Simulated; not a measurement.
**Band gap of MoS2 (layered bulk) (P6_3/mmc) from density functionals to GW**

Wanted: a ladder of band gaps for MoS2 (layered bulk) (P6_3/mmc), from density functionals to G0W0.

Calculated with an electronic-structure code; density functionals, hybrids and G0W0, plane waves, PAW.

**Experimental background.**

- Gap 1.87 eV: direct gap at K (A transition); photoreflectance; 295 K; bulk crystal (commercial Bridgman-grown bulk crystal) (“Photoacoustic and modulated reflectance studies of indirect and direct band gap in van der Waals crystals”, 2017, pmc:5684221).

- Gap 1.32 eV: optical gap from UV-Vis absorption; UV-Vis absorption, Tauc plot; powder (hydrothermal flower-like powder) (“Highly Selective NH3 Sensor Based on MoS2/WS2 Heterojunction”, 2023, pmc:10305116).

- Gap 1.3 eV: indirect gap emission from PL; photoluminescence, 532 nm excitation; 300 K; bulk crystal (natural single crystal) (“Multiwavelength excitation Raman Scattering Analysis of bulk and 2 dimensional MoS2: Vibrational properties of atomically thin MoS2 layers”, 2015, arxiv:1506.03228).

Report form: the programs' logs are mostly left out.

In doubt: masses and optical values from hybrid runs of this build are listed as unsure, which bears on the screening that GW takes from such a start.

### 1. The starting structure

Symmetry: P6_3/mmc, No. 194, hexagonal system. The conventional cell has a = 3.109 Å, b = 3.109 Å, c = 11.711 Å, α = 90.00°, β = 90.00°, γ = 120.00°. Nearest to Mo lie 6 S at 2.38 Å. S has 3 Mo at 2.38 Å nearest. Farther neighbours and most contacts between anions are not listed.

The structure was relaxed with PBEsol-D3(BJ). The runs that relaxed it are not among those shown.

The logs state that the PAW files were generated under PBE.

### 2. PBEsol on the 12×12×2 mesh

Levels along a band path and on the mesh show where this functional puts the band edges.

This step: DFT, PBEsol, plane waves, PAW; PAW set soft_1.

input.yaml reads:

```yaml
crystal:
  lattice:
    - [3.1090582659, 0.0, 0.0]
    - [-1.5545291329, 2.6925234401, 0.0]
    - [0.0, 0.0, 11.7111663891]
  atoms:
    - { symbol: Mo, position: [0.3333333333, 0.6666666667, 0.25] }
    - { symbol: S, position: [0.6666666667, 0.3333333333, 0.3834849812] }
    - { symbol: S, position: [0.6666666667, 0.3333333333, 0.1165150188] }
    - { symbol: Mo, position: [0.6666666667, 0.3333333333, 0.75] }
    - { symbol: S, position: [0.3333333333, 0.6666666667, 0.8834849812] }
    - { symbol: S, position: [0.3333333333, 0.6666666667, 0.6165150188] }
kpoints:
  mp_grid: { grid: [12, 12, 2] }
  band_path:
    path:
      - [[0.0, 0.0, 0.0], [0.5, 0.0, 0.0], [0.33333333, 0.33333333, 0.0], [0.0, 0.0, 0.0], [0.0, 0.0, 0.5], [0.5, 0.0, 0.5], [0.33333333, 0.33333333, 0.5], [0.0, 0.0, 0.5]]
      - [[0.5, 0.0, 0.5], [0.5, 0.0, 0.0]]
      - [[0.33333333, 0.33333333, 0.5], [0.33333333, 0.33333333, 0.0]]
    npoints: 10
hamiltonian:
  xc: pbesol
  pseudopotentials: { kind: paw, paw: { folder: soft_1 }, xc_functional: pbe }
scf:
  occupations: { method: fermi_dirac, width: 0.02 }
  n_extra_bands: 6
output:
  eigenvalues: true
  forces: true
  stress: true
  write_density: true
  write_potential: true
  elf: true
  volumetric_format: npy
```

Run with:

```
> dft run input.yaml --threads 3 --pin off --max-ram 92160MiB --backend cuda --events-out ev --progress --plain --runs-dir out --devices 1 --max-vram 13GiB
```

The job ended after 7.2 s (1 × NVIDIA H100 80GB HBM3 (shared by 6 runs) with 3 threads of AMD EPYC 7R13 (Zen 3), shared host; peak memory 0.97 GiB; 11 s of CPU time).

This step gave:

- pressure: 4.085 GPa
- filled bands: 26
- gap: 0.5451 eV
- valence top at: Γ
- conduction bottom at: k = (0.167, 0.167, 0.000)
- least direct gap: 1.793 eV

Over mesh and path the gap is 0.545 eV, from k = Γ to k = (0.167, 0.167, 0.000). The least direct gap found is 1.793 eV, at k = (0.333, 0.333, 0.000). The pressure in this cell is 4 GPa; the cell is kept.

### 3. PBEsol+SOC on the 12×12×2 mesh

This run has two-component orbitals with spin-orbit coupling.

This step: DFT, PBEsol with spin-orbit coupling, plane waves, PAW; PAW set soft_1.

input.yaml reads:

```yaml
crystal:
  lattice:
    - [3.1090582659, 0.0, 0.0]
    - [-1.5545291329, 2.6925234401, 0.0]
    - [0.0, 0.0, 11.7111663891]
  atoms:
    - { symbol: Mo, position: [0.3333333333, 0.6666666667, 0.25] }
    - { symbol: S, position: [0.6666666667, 0.3333333333, 0.3834849812] }
    - { symbol: S, position: [0.6666666667, 0.3333333333, 0.1165150188] }
    - { symbol: Mo, position: [0.6666666667, 0.3333333333, 0.75] }
    - { symbol: S, position: [0.3333333333, 0.6666666667, 0.8834849812] }
    - { symbol: S, position: [0.3333333333, 0.6666666667, 0.6165150188] }
kpoints:
  mp_grid: { grid: [12, 12, 2] }
  band_path:
    path:
      - [0.0, 0.0, 0.0]
      - [0.5, 0.0, 0.0]
      - [0.33333333, 0.33333333, 0.0]
      - [0.0, 0.0, 0.5]
      - [0.5, 0.0, 0.5]
      - [0.33333333, 0.33333333, 0.5]
      - [0.1666666667, 0.1666666667, 0.0]
    npoints: 1
hamiltonian:
  xc: pbesol
  pseudopotentials: { kind: paw_fr, paw: { folder: soft_1 }, xc_functional: pbe }
scf:
  occupations: { method: fermi_dirac, width: 0.02 }
  n_extra_bands: 12
magnetization:
  noncollinear: true
  spin_orbit: true
output:
  eigenvalues: true
  forces: true
  stress: true
```

Run time: 8.8 s. Hardware: 1 × NVIDIA H100 80GB HBM3 (shared by 6 runs) with 3 threads; peak memory 0.96 GiB.

This step gave:

```
pressure             : 4.087 GPa
gap                  : 0.5406 eV
valence top at       : Γ
conduction bottom at : k = (0.167, 0.167, 0.000)
least direct gap     : 1.764 eV
```

Over mesh and listed points the gap is 0.541 eV, from k = Γ to k = (0.167, 0.167, 0.000). The least direct gap found is 1.764 eV, at k = (0.333, 0.333, 0.000). The pressure in this cell is 4 GPa; the cell is kept. PBEsol+SOC against PBEsol: 0.541 − 0.545 = −0.004 eV, with the same mesh, set of files (read in its fully relativistic form for the spin-orbit run) and cutoff, and both edges at the same k points. The spin-orbit run sees mesh and listed points alone, so its gap is an upper bound: the coupling can move an edge off these points, and the change over the zone, its sign included where it is small, is not known.

### 4. HSE06 on the 6×6×2 mesh

HSE06 mixes in a quarter of exact exchange at short range.

This step: DFT, HSE06, plane waves, PAW; PAW set soft_1.

input.yaml: that of step 3 with these lines changed.

```diff
@@ -13,3 +13,3 @@
 kpoints:
-  mp_grid: { grid: [12, 12, 2] }
+  mp_grid: { grid: [6, 6, 2] }
   band_path:
@@ -25,13 +25,8 @@
 hamiltonian:
-  xc: pbesol
-  pseudopotentials: { kind: paw_fr, paw: { folder: soft_1 }, xc_functional: pbe }
+  xc: hse06
+  pseudopotentials: { kind: paw, paw: { folder: soft_1 } }
 scf:
-  occupations: { method: fermi_dirac, width: 0.02 }
-  n_extra_bands: 12
-magnetization:
-  noncollinear: true
-  spin_orbit: true
+  occupations: { method: fixed }
+  n_extra_bands: 6
 output:
   eigenvalues: true
-  forces: true
-  stress: true
```

Run time: 14 s. Hardware: 1 × NVIDIA H100 80GB HBM3 (shared by 6 runs) with 3 threads; peak memory 1.3 GiB.

This step gave:

```
gap                     : 1.114 eV
valence top at          : Γ
conduction bottom at    : k = (0.167, 0.167, 0.000)
least direct gap        : 2.286 eV
exact-exchange fraction : 0.25
```

Over mesh and listed points the gap is 1.114 eV, from k = Γ to k = (0.167, 0.167, 0.000). The least direct gap found is 2.286 eV, at k = (0.333, 0.333, 0.000). HSE06 against PBEsol: 1.114 − 0.545 = +0.569 eV. The runs also differ in mesh (12×12×2 and 6×6×2), so how much of this comes from the functional alone is not known.

### 5. G0W0@PBEsol, 9×9×2 mesh, 408 empty bands, screening to 150 eV, PAW set soft_1 files

G0W0 replaces the xc potential by a self-energy built once from the orbitals of the start. Levels are corrected in the window of bands that the input names, at points of the mesh.

This step: G0W0 on PBEsol, plane waves, PAW; PAW set soft_1.

input.yaml reads:

```yaml
crystal:
  lattice:
    - [3.1090582659, 0.0, 0.0]
    - [-1.5545291329, 2.6925234401, 0.0]
    - [0.0, 0.0, 11.7111663891]
  atoms:
    - { symbol: Mo, position: [0.3333333333, 0.6666666667, 0.25] }
    - { symbol: S, position: [0.6666666667, 0.3333333333, 0.3834849812] }
    - { symbol: S, position: [0.6666666667, 0.3333333333, 0.1165150188] }
    - { symbol: Mo, position: [0.6666666667, 0.3333333333, 0.75] }
    - { symbol: S, position: [0.3333333333, 0.6666666667, 0.8834849812] }
    - { symbol: S, position: [0.3333333333, 0.6666666667, 0.6165150188] }
kpoints:
  mp_grid: { grid: [9, 9, 2] }
hamiltonian:
  xc: pbesol
  pseudopotentials: { kind: paw, paw: { folder: soft_1 }, xc_functional: pbe }
scf:
  occupations: { method: fixed }
gw:
  n_empty_bands: 408
  ecut_chi: 150.0
  qp_bands: [v2, c2]
  qp_kpoints: band_edges
  screening: { model: contour_deformation }
```

Run time: 87 s. Hardware: 1 × NVIDIA H100 80GB HBM3 (shared by 6 runs) with 3 threads; peak memory 2.1 GiB.

This step gave:

```
bands summed                                    : 434
RPA ε∞ on this mesh (eigenvalues)               : 8.595, 15.49, 15.49
plane waves in the screening matrix             : 401
G0W0 gap over the corrected points              : 1.035 eV
k of the valence top                            : 0, 0, 0
k of the conduction bottom                      : 0.1111, 0.2222, 0
starting gap on the mesh                        : 0.6432 eV
Z at the valence top                            : 0.7475
Z at the conduction bottom                      : 0.7563
least direct G0W0 gap over the corrected points : 2.197 eV
```

Over 16 of 24 irreducible mesh points the G0W0 gap is 1.035 eV, from k = Γ to k = (0.111, 0.222, 0.000). The PBEsol gap of this run on the mesh is 0.643 eV. The two states that bound the G0W0 gap lie that far apart at the start, so the correction of the gap is 1.035 − 0.643 = +0.392 eV.

### 6. G0W0@HSE06, 9×9×2 mesh, 190 empty bands, screening to 90 eV, PAW set soft_1 files

This step: G0W0 on HSE06, plane waves, PAW; PAW set soft_1.

input.yaml: that of step 5 with these lines changed.

```diff
@@ -15,4 +15,4 @@
 hamiltonian:
-  xc: pbesol
-  pseudopotentials: { kind: paw, paw: { folder: soft_1 }, xc_functional: pbe }
+  xc: hse06
+  pseudopotentials: { kind: paw, paw: { folder: soft_1 } }
 scf:
@@ -20,4 +20,4 @@
 gw:
-  n_empty_bands: 408
-  ecut_chi: 150.0
+  n_empty_bands: 190
+  ecut_chi: 90
   qp_bands: [v2, c2]
```

The job ended after 77 s (1 × NVIDIA H100 80GB HBM3 (shared by 6 runs) with 3 threads; peak memory 2.1 GiB; 1.9 min of CPU time).

Numbers from this step:

- bands summed: 216
- RPA ε∞ on this mesh (eigenvalues): 6.608, 12.34, 12.34
- plane waves in the screening matrix: 205
- G0W0 gap over the corrected points: 1.181 eV
- k of the valence top: 0, 0, 0
- k of the conduction bottom: 0.1111, 0.2222, 0
- starting gap on the mesh: 1.217 eV
- Z at the valence top: 0.7771
- Z at the conduction bottom: 0.7831
- least direct G0W0 gap over the corrected points: 2.342 eV

Over 16 of 24 irreducible mesh points the G0W0 gap is 1.181 eV, from k = Γ to k = (0.111, 0.222, 0.000). The HSE06 gap of this run on the mesh is 1.217 eV. The two states that bound the G0W0 gap lie that far apart at the start, so the correction of the gap is 1.181 − 1.217 = −0.036 eV. G0W0@HSE06 against G0W0@PBEsol with 434 bands: 1.181 − 1.035 = +0.146 eV. The runs also differ in empty bands (408 and 190) and screening cutoff (eV) (150.0 and 90), so how much of this comes from the start alone is not known.

### 7. Gap and time by level

Each gap is the least one over the points named; times are wall times on shared hosts, not benchmarks. A G0W0 time includes the run's own self-consistent start. Runs with listed points see these and the mesh alone, so an edge that moves elsewhere is missed. Rows marked * are further runs, not shown as steps, whose inputs differ from the G0W0 step on the same start in the columns given; solver thresholds can differ too.

| level | mesh | files, cutoff | bands summed, screening | points | gap (eV) | valence top | conduction bottom | least direct gap (eV) | time |
| --- | --- | --- | --- | --- | --- | --- | --- | --- | --- |
| PBEsol | 12×12×2 | soft_1 PAW, 420 eV | - | mesh and path | 0.545 | Γ | (0.167, 0.167, 0.000) | 1.793 | 7.2 s |
| PBEsol+SOC | 12×12×2 | soft_1 PAW, 420 eV | - | mesh and listed points | 0.541 | Γ | (0.167, 0.167, 0.000) | 1.764 | 8.8 s |
| HSE06 | 6×6×2 | soft_1 PAW, 420 eV | - | mesh and listed points | 1.114 | Γ | (0.167, 0.167, 0.000) | 2.286 | 14 s |
| G0W0@PBEsol* | 9×9×2 | soft_1 PAW, 420 eV | 129, 60 eV | 16 of 24 irreducible mesh points | 0.937 | Γ | (0.111, 0.222, 0.000) | 2.211 | 33 s |
| G0W0@PBEsol | 9×9×2 | soft_1 PAW, 420 eV | 434, 150 eV | 16 of 24 irreducible mesh points | 1.035 | Γ | (0.111, 0.222, 0.000) | 2.197 | 87 s |
| G0W0@HSE06 | 9×9×2 | soft_1 PAW, 420 eV | 216, 90 eV | 16 of 24 irreducible mesh points | 1.181 | Γ | (0.111, 0.222, 0.000) | 2.342 | 77 s |

Computed less measured, in eV, for the reports listed at the start; nothing is added to the computed values:

| row | computed (eV) | 1.87 eV (2017) | 1.32 eV (2023) | 1.3 eV (2015) |
| --- | --- | --- | --- | --- |
| PBEsol, gap | 0.545 | −1.325 | −0.775 | −0.755 |
| PBEsol+SOC, gap | 0.541 | −1.329 | −0.779 | −0.759 |
| HSE06, gap | 1.114 | −0.756 | −0.206 | −0.186 |
| G0W0@PBEsol (434 bands, 9×9×2), gap | 1.035 | −0.835 | −0.285 | −0.265 |
| G0W0@HSE06, gap | 1.181 | −0.689 | −0.139 | −0.119 |
| G0W0@PBEsol (434 bands, 9×9×2), least direct gap | 2.197 | +0.327 | +0.877 | +0.897 |
| G0W0@HSE06, least direct gap | 2.342 | +0.472 | +1.022 | +1.042 |

### 8. Summary of results

| Property | Result |
| --- | --- |
| PBEsol, over mesh and path | 0.545 eV |
| PBEsol+SOC, over mesh and listed points | 0.541 eV |
| HSE06, over mesh and listed points | 1.114 eV |
| G0W0@PBEsol (434 bands, 9×9×2), over 16 of 24 irreducible mesh points | 1.035 eV |
| G0W0@HSE06, over 16 of 24 irreducible mesh points | 1.181 eV |
| known limits | finite bands, screening cutoff and k mesh; no spin-orbit coupling in G0W0 |

**Reading.** The rows run from 0.541 eV (PBEsol+SOC) to 1.181 eV (G0W0@HSE06). They differ in mesh, bands and screening cutoff of G0W0 and the points over which the gap was sought as well as in level, so only pairs that share these are like for like. PBEsol+SOC against PBEsol: 0.541 − 0.545 = −0.004 eV, with the same mesh, set of files (read in its fully relativistic form for the spin-orbit run) and cutoff, and both edges at the same k points. The spin-orbit run sees mesh and listed points alone, so its gap is an upper bound: the coupling can move an edge off these points, and the change over the zone, its sign included where it is small, is not known. G0W0@PBEsol (434 bands, 9×9×2) moves the gap of its own start on the mesh by 1.035 − 0.643 = +0.392 eV, between the same two levels. Over mesh and path, PBEsol puts the conduction bottom at k = (0.167, 0.167, 0.000), where no G0W0 correction was computed. The G0W0 gap over the whole zone is therefore not known from this run; at its settings it can only be equal to or under the 1.035 eV found, and no correction is carried over from another point. For the start itself the gap is 0.545 eV over mesh and path and 0.643 eV on the mesh of the G0W0 run, in runs that differ in mesh (12×12×2 and 9×9×2). G0W0@HSE06 moves the gap of its own start on the mesh by 1.181 − 1.217 = −0.036 eV, between the same two levels. Over mesh and listed points, HSE06 puts the conduction bottom at k = (0.167, 0.167, 0.000), where no G0W0 correction was computed. The G0W0 gap over the whole zone is therefore not known from this run; at its settings it can only be equal to or under the 1.181 eV found, and no correction is carried over from another point. For the start itself the gap is 1.114 eV over mesh and listed points and 1.217 eV on the mesh of the G0W0 run, in runs that differ in mesh (6×6×2 and 9×9×2). What spin-orbit coupling does to the G0W0 levels was not computed, so no sum with the G0W0 gap is formed. Against experiment, G0W0@PBEsol (434 bands, 9×9×2) at 1.035 eV lies −0.835 eV from 1.87 eV (2017), −0.285 eV from 1.32 eV (2023) and −0.265 eV from 1.3 eV (2015). The reports themselves run from 1.3 eV to 1.87 eV. The differences hold parts that these runs do not separate: finite bands, cutoffs and mesh, points of the zone that were not corrected, the start of G0W0, spin-orbit coupling missing from it, static nuclei, no electron-hole attraction, a cell that is not a measured one, and what each experiment reads as the gap. How much each gives is not known from the steps shown. For G0W0@PBEsol: from 129 bands and 60 eV to 434 bands and 150 eV the gap moves by 1.035 − 0.937 = +0.098 eV; bands and screening cutoff rise together, so their parts are not told apart. Two runs can't test a law of convergence, so the limit is not known. The other G0W0 rows are shown at one basis each (216 bands), so their distance from the limit is not known here. The G0W0 runs are scalar-relativistic. No pair of G0W0 runs that differ in the mesh alone is shown (9×9×2 is a supercell whose nearest images lie 23 Å apart), so the error from the mesh is not known here. G0W0 is shown with one set of atomic data (soft_1 PAW), so the error from the files is not known here.

[Paths, hosts, dates, memory and timing lines, banners, echoed tables and standing remarks are left out of the program output.]

[Logs are printed without paths, hosts, clocks, repeated set-up lines and the standing remarks that a program may print on its own settings, such as how far it seeks lower states.]

[Runs of the session that timed out or met a known fault of the program may be left out.]

[Cells called generated may have been cut or substituted from an entry of the Crystallography Open Database or the Materials Project.]

[Hosts, paths, dates, database ids (printed as entryN), source tags and the programs' standing remarks are cut or masked in the printed files.]

[Where an RPA ε∞ is given, it is that of the G0W0 mesh and is not shown converged in it. Names of k-points follow the symmetry that the program found, which can be lower than the space group named. Band edges on a path are those of the sampled points; other points can move an edge, and change direct to indirect where valleys lie close.]

[Hybrid gaps are those of their k-mesh and are not shown converged in it.]
